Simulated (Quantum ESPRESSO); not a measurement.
# SnS2 (Berndtite-2T): functionals and potentials for phonons

How much do the vibrations of SnS2 (Berndtite-2T) move from one level of theory to another?

Program: Quantum ESPRESSO 7.5. Level of theory: DFT LDA, scalar-relativistic, plane waves, PseudoDojo norm-conserving pseudopotentials. Results are calculated unless marked as measured.

**Measured values to reproduce.**

“Stress-Tuned Optical Transitions in Layered 1T-MX2 (M=Hf, Zr, Sn; X=S, Se) Crystals” (2022, pmc:9565717) quotes from earlier work for SnS2, 1T layered (bulk crystal): lattice constant a (a, quoted experimental value) 3.65 Å [Literature value; measurement temperature not stated.]; lattice constant c (c, quoted experimental value) 5.9 Å [Literature value; measurement temperature not stated.].

For SnS2, 2H-SnS2 (trigonal, CdI2 type) (bulk 2H-SnS2 from literature), “Low-Frequency Raman Spectroscopy of Few-Layer 2H-SnS2” (2018, arxiv:1807.02214) quotes earlier work: Raman mode (Eg, bulk) 205.5 cm⁻¹ [literature value quoted in the introduction]; Raman mode (A1g, bulk) 315 cm⁻¹ [literature value quoted in the introduction].

The database entry behind the starting cell differs from later determinations by our own check (c about 0.5 % short), so it need not match the best structure at ambient conditions.

## (1) The starting structure

The structure is trigonal, space group P-3m1 (No. 164). The conventional cell has a = 3.639 Å, b = 3.639 Å, c = 5.868 Å, α = 90.00°, β = 90.00°, γ = 120.00°. Nearest to Sn lie 6 S at 2.56 Å. Nearest to S lie 3 Sn at 2.56 Å. Farther neighbours and most contacts between anions are not listed.

As a file:

```cif
data_structure
_symmetry_space_group_name_H-M 'P 1'
_symmetry_Int_Tables_number 1
_cell_length_a 3.6390
_cell_length_b 3.6390
_cell_length_c 5.8680
_cell_angle_alpha 90.000
_cell_angle_beta 90.000
_cell_angle_gamma 120.000
_cell_volume 67.30
loop_
_atom_site_label
_atom_site_type_symbol
_atom_site_fract_x
_atom_site_fract_y
_atom_site_fract_z
_atom_site_occupancy
Sn1 Sn 0.00000 0.00000 0.00000 1
S2 S 0.33333 0.66667 0.25000 1
S3 S 0.66667 0.33333 0.75000 1
```

## (2) A first look

Before anything dear is run, a loose run with smearing shows whether this is a metal and how far the cell is from rest.

probe.in

```
&CONTROL
  calculation = 'scf'
  prefix      = 'x'
  outdir      = './tmp'
  pseudo_dir  = './pseudo'
  tprnfor     = .true.
  tstress     = .true.
  verbosity   = 'high'
/
&SYSTEM
  ibrav       = 4
  celldm(1)   = 6.87671337
  celldm(3)   = 1.61253092
  nat         = 3
  ntyp        = 2
  ecutwfc     = 72.0
  occupations = 'smearing'
  smearing    = 'gaussian'
  degauss     = 0.01
/
&ELECTRONS
  conv_thr         = 1.0d-07
  mixing_beta      = 0.7
  electron_maxstep = 100
/
ATOMIC_SPECIES
 Sn    118.7100  Sn.upf
 S      32.0600  S.upf
ATOMIC_POSITIONS crystal
 Sn     0.000000000   0.000000000   0.000000000
 S      0.333333330   0.666666670   0.250000000
 S      0.666666670   0.333333330   0.750000000
K_POINTS automatic
 6 6 4 0 0 0
```

Launch:

```
$ OMP_NUM_THREADS=1 mpirun -n 4 pw.x -nk 4 -in probe.in > probe.out
```

What it wrote:

```text
[banners, grids, parts of the stress and lines that vanish by symmetry left out]
Program PWSCF v.7.5
     bravais-lattice index     =            4
     lattice parameter (alat)  =       6.8767  a.u.
[...]
kinetic-energy cutoff     =      72.0000  Ry
     charge density cutoff     =     288.0000  Ry
     scf convergence threshold =      1.0E-07
[...]
Exchange-correlation= SLA  PW   NOGX NOGC
                           (   1   4   0   0   0   0   0)
[...]
12 Sym. Ops., with inversion, found
[...]
(     0          1          0      )
                  (     0          0          1      )
[...]
(  0.0000000  1.0000000  0.0000000 )
                  (  0.0000000  0.0000000  1.0000000 )
[...]
(    -1         -1          0      )
                  (     0          0         -1      )
[...]
(    -1          0          0      )
                  (     0          0          1      )
[...]
( -0.8660254 -0.5000000  0.0000000 )
                  (  0.0000000  0.0000000  1.0000000 )
[...]
number of k points=    24  Gaussian smearing, width (Ry)=  0.0100
[...]
End of self-consistent calculation
[...]
the Fermi energy is     7.2171 ev
!    total energy              =    -201.47732206 Ry
[...]
convergence has been achieved in   7 iterations
[...]
atom    1 type  1   force =     0.00000000   -0.00000000    0.00000000
     atom    2 type  2   force =    -0.00000000   -0.00000000    0.00062298
     atom    3 type  2   force =    -0.00000000   -0.00000000   -0.00062298
[...]
Total force =     0.000881     Total SCF correction =     0.000359
[...]
total   stress  (Ry/bohr**3)                   (kbar)     P=       -5.15
[...]
XML data file, charge density, pseudopotentials, collected wavefunctions

   JOB DONE.
```

Wall time 6.4 s (4 MPI ranks of Arm Neoverse V2, shared host); 25 s of CPU time.

Numbers from this step:

```yaml
volume_per_atom: 22.43 Å³
pressure: -0.5153 GPa
gap_on_the_k_mesh: 1.265 eV
```

A gap of 1.3 eV opens on this mesh, so the crystal is taken as an insulator; the start stands at -0.52 GPa.

## (3) Relaxation

The relaxation runs at a cutoff a fifth above that of the response, since stress converges more slowly with the basis than frequencies do. Forces and stress are brought to rest with tight thresholds.

relax.in

```
&CONTROL
  calculation   = 'vc-relax'
  prefix        = 'x'
  outdir        = './tmp'
  pseudo_dir    = './pseudo'
  tprnfor       = .true.
  tstress       = .true.
  forc_conv_thr = 2.0d-05
  etot_conv_thr = 1.0d-07
  nstep         = 40
/
&SYSTEM
  ibrav       = 4
  celldm(1)   = 6.87671337
  celldm(3)   = 1.61253092
  nat         = 3
  ntyp        = 2
  ecutwfc     = 86
  occupations = 'fixed'
  nbnd        = 15
/
&ELECTRONS
  conv_thr         = 1.0d-11
  mixing_beta      = 0.7
  electron_maxstep = 100
/
&IONS
/
&CELL
  press_conv_thr = 0.2
/
ATOMIC_SPECIES
 Sn    118.7100  Sn.upf
 S      32.0600  S.upf
ATOMIC_POSITIONS crystal
 Sn     0.000000000   0.000000000   0.000000000
 S      0.333333330   0.666666670   0.250000000
 S      0.666666670   0.333333330   0.750000000
K_POINTS automatic
 9 9 4 0 0 0
```

Launch:

```
$ OMP_NUM_THREADS=1 mpirun -n 4 pw.x -nk 4 -in relax.in > relax.out
```

What it wrote:

```text
[banners, grids, parts of the stress and lines that vanish by symmetry left out]
[banner, memory and clock lines left out]
Program PWSCF v.7.5

[...]
kinetic-energy cutoff     =      86.0000  Ry
     charge density cutoff     =     344.0000  Ry
     scf convergence threshold =      1.0E-11
[...]
energy convergence thresh.=      1.0E-07
     force convergence thresh. =      2.0E-05
     press convergence thresh. =      2.0E-01
     Exchange-correlation= SLA  PW   NOGX NOGC
                           (   1   4   0   0   0   0   0)
[...]
12 Sym. Ops., with inversion, found
[...]
number of k points=    43
[...]
End of self-consistent calculation
[...]
highest occupied, lowest unoccupied level (ev):     6.5872    7.8282
!    total energy              =    -201.47785174 Ry
[...]
convergence has been achieved in  11 iterations
[...]
atom    1 type  1   force =     0.00000000   -0.00000000    0.00000000
     atom    2 type  2   force =     0.00000000    0.00000000    0.00089500
     atom    3 type  2   force =     0.00000000    0.00000000   -0.00089500
     Total force =     0.001266     Total SCF correction =     0.000005
[...]
total   stress  (Ry/bohr**3)                   (kbar)     P=       -5.58
[...]
number of bfgs steps    =   0
[...]
CELL_PARAMETERS (alat=  6.87671337)
[...]
ATOMIC_POSITIONS (crystal)
Sn               0.0000000000       -0.0000000000       -0.0000000000
S                0.3333333300        0.6666666700        0.2500807108
S                0.6666666700        0.3333333300        0.7499192892
[...]
New effective cutoffs (rho, wfc):  344.58   86.17
[...]
End of self-consistent calculation
[...]
highest occupied, lowest unoccupied level (ev):     6.6268    7.8714
!    total energy              =    -201.47789393 Ry
[...]
convergence has been achieved in   6 iterations
[...]
atom    1 type  1   force =     0.00000000    0.00000000    0.00000000
     atom    2 type  2   force =    -0.00000000   -0.00000000    0.00179022
     atom    3 type  2   force =     0.00000000    0.00000000   -0.00179022
     Total force =     0.002532     Total SCF correction =     0.000001
[...]
total   stress  (Ry/bohr**3)                   (kbar)     P=       -3.44
[...]
number of bfgs steps    =   1
[...]
CELL_PARAMETERS (alat=  6.87671337)
[...]
ATOMIC_POSITIONS (crystal)
Sn               0.0000000000       -0.0000000000       -0.0000000000
[...]
New effective cutoffs (rho, wfc):  345.41   86.43
[...]
End of self-consistent calculation
[...]
highest occupied, lowest unoccupied level (ev):     6.6825    7.9298
!    total energy              =    -201.47793658 Ry
[...]
convergence has been achieved in   6 iterations
[...]
atom    1 type  1   force =     0.00000000   -0.00000000   -0.00000000
     atom    2 type  2   force =    -0.00000000   -0.00000000    0.00259215
     atom    3 type  2   force =     0.00000000    0.00000000   -0.00259215
     Total force =     0.003666     Total SCF correction =     0.000003
[...]
total   stress  (Ry/bohr**3)                   (kbar)     P=       -0.98
[...]
number of bfgs steps    =   2
[...]
CELL_PARAMETERS (alat=  6.87671337)
[...]
ATOMIC_POSITIONS (crystal)
[...]
total   stress  (Ry/bohr**3)                   (kbar)     P=       -0.69
[...]
number of bfgs steps    =   8
[...]
highest occupied, lowest unoccupied level (ev):     7.2121    8.2789
!    total energy              =    -201.47826008 Ry
[...]
convergence has been achieved in   8 iterations
[...]
Total force =     0.002046     Total SCF correction =     0.000004
[...]
total   stress  (Ry/bohr**3)                   (kbar)     P=       -1.43
[...]
number of bfgs steps    =   9
[...]
highest occupied, lowest unoccupied level (ev):     7.2270    8.2845
!    total energy              =    -201.47826856 Ry
[...]
convergence has been achieved in   7 iterations
[...]
Total force =     0.000796     Total SCF correction =     0.000003
[...]
total   stress  (Ry/bohr**3)                   (kbar)     P=       -0.88
[...]
number of bfgs steps    =  10
[...]
New effective cutoffs (rho, wfc):  364.41   91.39
[...]
highest occupied, lowest unoccupied level (ev):     7.2329    8.2913
!    total energy              =    -201.47827011 Ry
[...]
convergence has been achieved in   6 iterations
[...]
atom    2 type  2   force =    -0.00000000   -0.00000000   -0.00006625
     atom    3 type  2   force =     0.00000000    0.00000000    0.00006625
     Total force =     0.000094     Total SCF correction =     0.000001
[...]
total   stress  (Ry/bohr**3)                   (kbar)     P=       -0.21
[...]
number of bfgs steps    =  11
[...]
CELL_PARAMETERS (alat=  6.87671337)
[...]
ATOMIC_POSITIONS (crystal)
[...]
New effective cutoffs (rho, wfc):  364.38   91.38
[...]
End of self-consistent calculation
[...]
highest occupied, lowest unoccupied level (ev):     7.2344    8.2939
!    total energy              =    -201.47827020 Ry
[...]
convergence has been achieved in   6 iterations
[...]
atom    1 type  1   force =     0.00000000    0.00000000    0.00000000
     atom    2 type  2   force =    -0.00000000   -0.00000000    0.00000441
     atom    3 type  2   force =     0.00000000    0.00000000   -0.00000441
     Total force =     0.000006     Total SCF correction =     0.000001
[...]
total   stress  (Ry/bohr**3)                   (kbar)     P=       -0.02
[...]
bfgs converged in  13 scf cycles and  12 bfgs steps
[...]
End of BFGS Geometry Optimization
     Final enthalpy           =    -201.4782701955 Ry
     File ./tmp/x.bfgs deleted, as requested
[...]
CELL_PARAMETERS (alat=  6.87671337)
[...]
ATOMIC_POSITIONS (crystal)
[...]
S                0.3333333300        0.6666666700        0.2580678349
S                0.6666666700        0.3333333300        0.7419321651
[...]
Final scf calculation at the relaxed structure.
[...]
kinetic-energy cutoff     =      86.0000  Ry
     charge density cutoff     =     344.0000  Ry
     scf convergence threshold =      3.3E-13
[...]
press convergence thresh. =      2.0E-01
     Exchange-correlation= SLA  PW   NOGX NOGC
                           (   1   4   0   0   0   0   0)
[...]
12 Sym. Ops., with inversion, found
[...]
number of k points=    43
[...]
End of self-consistent calculation
[...]
highest occupied, lowest unoccupied level (ev):     7.2344    8.2939
!    total energy              =    -201.47826842 Ry
[...]
convergence has been achieved in  13 iterations
[...]
atom    1 type  1   force =     0.00000000   -0.00000000   -0.00000000
     atom    2 type  2   force =     0.00000000   -0.00000000    0.00000450
     atom    3 type  2   force =    -0.00000000   -0.00000000   -0.00000450
     Total force =     0.000006     Total SCF correction =     0.000001
[...]
total   stress  (Ry/bohr**3)                   (kbar)     P=       -0.03
[...]
XML data file, charge density, pseudopotentials, collected wavefunctions
```

Elapsed: 3.5 min, on 4 MPI ranks.

The steps of the relaxation:

| step | energy less that of the first step (eV) | largest force (eV/Å) | pressure (GPa) | volume (Å³) |
| --- | --- | --- | --- | --- |
| 1 | 0.0000 | 0.0230 | -0.56 | 67.30 |
| 2 | -0.0006 | 0.0460 | -0.34 | 67.10 |
| 3 | -0.0012 | 0.0666 | -0.10 | 66.84 |
| 4 | -0.0017 | 0.0783 | 0.15 | 66.49 |
| 5 | -0.0024 | 0.0716 | 0.33 | 66.12 |
| 6 | -0.0030 | 0.0488 | 0.37 | 65.81 |
| 7 | -0.0039 | 0.0067 | 0.29 | 65.47 |
| 8 | -0.0047 | 0.0381 | 0.09 | 65.20 |
| 9 | -0.0052 | 0.0507 | -0.07 | 65.14 |
| 10 | -0.0056 | 0.0372 | -0.14 | 65.13 |
| 11 | -0.0057 | 0.0145 | -0.09 | 65.11 |
| 12 | -0.0057 | 0.0017 | -0.02 | 65.09 |
| 13 | -0.0057 | 0.0001 | 0.00 | 65.08 |
| 14 | -0.0057 | 0.0001 | 0.00 | 65.08 |

| conventional cell, symmetrised | before | after | change |
| --- | --- | --- | --- |
| a (Å) | 3.639 | 3.635 | -0.1 % |
| b (Å) | 3.639 | 3.635 | -0.1 % |
| c (Å) | 5.868 | 5.688 | -3.1 % |
| volume (Å³/atom) | 22.43 | 21.69 | -3.3 % |

The atoms that moved most (Å, as changes of fractional coordinates times the final cell):

| atom | dx | dy | dz | length |
| --- | --- | --- | --- | --- |
| S2 | 0.000 | 0.000 | 0.046 | 0.046 |
| S3 | 0.000 | 0.000 | -0.046 | 0.046 |

The relaxed structure:

```cif
data_structure
_symmetry_space_group_name_H-M 'P 1'
_symmetry_Int_Tables_number 1
_cell_length_a 3.6347
_cell_length_b 3.6347
_cell_length_c 5.6881
_cell_angle_alpha 90.000
_cell_angle_beta 90.000
_cell_angle_gamma 120.000
_cell_volume 65.08
loop_
_atom_site_label
_atom_site_type_symbol
_atom_site_fract_x
_atom_site_fract_y
_atom_site_fract_z
_atom_site_occupancy
Sn1 Sn 0.00000 0.00000 0.00000 1
S2 S 0.33333 0.66667 0.25807 1
S3 S 0.66667 0.33333 0.74193 1
```

The last row of the table of steps is pw.x's closing run on a basis chosen anew for the final cell, so its energy can jump.

This step gave:

* volume per atom: 21.69 Å³
* pressure: -0.003000 GPa
* gap on the k-mesh: 1.060 eV

The volume changes by -3.3 % from the cell with which this run began.

## (4) Ground state

The response is built on this ground state, so it is converged far tighter than an energy would need. With a gap, occupations are fixed, which also allows the response to an electric field.

scf.in

```
&CONTROL
  calculation = 'scf'
  prefix      = 'x'
  outdir      = './tmp'
  pseudo_dir  = './pseudo'
  tprnfor     = .true.
  tstress     = .true.
/
&SYSTEM
  ibrav       = 4
  celldm(1)   = 6.86868179
  celldm(3)   = 1.5649356
  nat         = 3
  ntyp        = 2
  ecutwfc     = 72.0
  occupations = 'fixed'
  nbnd        = 15
/
&ELECTRONS
  conv_thr         = 1.0d-12
  mixing_beta      = 0.7
  electron_maxstep = 100
/
ATOMIC_SPECIES
 Sn    118.7100  Sn.upf
 S      32.0600  S.upf
ATOMIC_POSITIONS crystal
 Sn     0.000000000   0.000000000   0.000000000
 S      0.333333333   0.666666667   0.258067835
 S      0.666666667   0.333333333   0.741932165
K_POINTS automatic
 9 9 4 0 0 0
```

Launch:

```
$ OMP_NUM_THREADS=1 mpirun -n 4 pw.x -nk 4 -in scf.in > scf.out
```

What it wrote:

```text
[banners, grids, parts of the stress and lines that vanish by symmetry left out]
[banner, memory and clock lines left out]
Program PWSCF v.7.5

[...]
kinetic-energy cutoff     =      72.0000  Ry
     charge density cutoff     =     288.0000  Ry
     scf convergence threshold =      1.0E-12
[...]
Exchange-correlation= SLA  PW   NOGX NOGC
                           (   1   4   0   0   0   0   0)
[...]
12 Sym. Ops., with inversion, found
[...]
number of k points=    43
[...]
End of self-consistent calculation
[...]
highest occupied, lowest unoccupied level (ev):     7.2344    8.2939
!    total energy              =    -201.47824255 Ry
[...]
convergence has been achieved in  13 iterations
[...]
atom    1 type  1   force =     0.00000000   -0.00000000    0.00000000
     atom    2 type  2   force =     0.00000000    0.00000000    0.00000393
     atom    3 type  2   force =     0.00000000    0.00000000   -0.00000393
     Total force =     0.000006     Total SCF correction =     0.000000
[...]
total   stress  (Ry/bohr**3)                   (kbar)     P=       -0.09
[...]
XML data file, charge density, pseudopotentials, collected wavefunctions
```

Elapsed: 15 s, on 4 MPI ranks.

This step gave:

| Item | Value |
| --- | --- |
| pressure | -0.008333 GPa |

The cell stands at -0.0083 GPa, close enough for phonons.

[end of part 1 of 6]

[Host names and launcher messages were left out of these logs when they were recorded.]

[Logs are printed without paths, hosts, clocks, repeated set-up lines and the standing remarks that a program may print on its own settings, such as how far it seeks lower states.]

[Hosts, paths, dates, database ids (printed as entryN), source tags and the programs' standing remarks are cut or masked in the printed files.]
